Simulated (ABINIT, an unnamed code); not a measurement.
Two runs on Al3BC (P6_3/mmc).

The structure is hexagonal, space group P6_3/mmc (No. 194). Conventional cell: a = 3.481 Å, b = 3.481 Å, c = 11.468 Å, α = 90.00°, β = 90.00°, γ = 120.00°. Nearest to Al lie 1 C at 2.00 Å and 3 B at 2.19 Å. Al has 3 C at 2.01 Å nearest. Nearest to B lie 6 Al at 2.19 Å. Nearest to C lie 5 Al at 2.00 to 2.01 Å. Farther neighbours are not listed.

```xyz
10
Lattice="3.4812 0.0000 0.0000 -1.7406 3.0148 0.0000 0.0000 0.0000 11.4684" Properties=species:S:1:pos:R:3 pbc="T T T"
Al    1.7406    1.0049   10.5996
Al    0.0000    2.0099    0.8688
Al    0.0000    2.0099    4.8654
Al    1.7406    1.0049    6.6030
Al    0.0000    0.0000    8.6013
Al    0.0000    0.0000    2.8671
B     0.0000    0.0000    0.0000
B     0.0000    0.0000    5.7342
C     0.0000    2.0099    2.8671
C     1.7406    1.0049    8.6013
```

The cell and positions are those that the Materials Project relaxed with its own functionals (PBE, PBE+U or r2SCAN), kept fixed.

The first (ABINIT, G0W0 on PBEsol, norm-conserving files, 3×3×1 mesh, 95 bands, screening to 114.3 eV, Godby-Needs plasmon pole) moved the gap on the mesh from 1.05 eV to 1.39 eV.

**Question.** What gap does the second give (ABINIT, G0W0 on PBEsol, norm-conserving files, 3×3×1 mesh, 95 bands, screening to 114.3 eV, von der Linden-Horsch plasmon pole)?

1.35 eV, that is −0.04 eV from the first. These two treatments agree here; that need not hold for other pole counts or grids.

In the G0W0 run levels were corrected at 2 k points alone, so a gap called «on the mesh» is the least over those, and an edge elsewhere would be missed.

A denser mesh or path gives a starting gap of 0.37 eV: the GW mesh misses a band edge, so its gaps are not the fundamental one.

Wall times in the study that this comes from, which may hold more runs than are used here (ABINIT, PBEsol, Al3BC, 10 atoms, cutoff 37 Ha), all on 4 MPI ranks of Arm Neoverse V1, shared host:

| run | k-mesh | bands | screening cutoff | frequencies | runs | wall time |
| --- | --- | --- | --- | --- | --- | --- |
| SCF | 6×6×2 | – | – | – | 1 | 40 s |
| states at fixed density | 3×3×1 | 231 | – | – | 1 | 2 min |
| screening | 3×3×1 | 95 | 4.2 Ha | plasmon pole | 1 | 19 s |
| G0W0 self-energy | 3×3×1 | 95 | 4.2 Ha | plasmon pole | 2 | 7.7 to 9.6 s each |

Each time is that of one step. Some steps read the files of earlier runs, which need not all be listed here.

[Paths, hosts, dates, memory and timing lines, banners, echoed tables and standing remarks are left out of the program output.]

[Logs are printed without paths, hosts, clocks, repeated set-up lines and the standing remarks that a program may print on its own settings, such as how far it seeks lower states.]

[Runs of the session that timed out or met a known fault of the program may be left out.]

[Hosts, paths, dates, database ids (printed as entryN), source tags and the programs' standing remarks are cut or masked in the printed files.]

[G0W0 gaps are taken among the corrected bands and points alone; a level outside them can change the order at an edge.]

[Where the unnamed code stands beside ABINIT at settings called matched, ABINIT's density can come from a denser mesh and the files from another edition; pairs whose starting gaps differed by over 0.03 eV were left out, so agreement reads better than it is.]
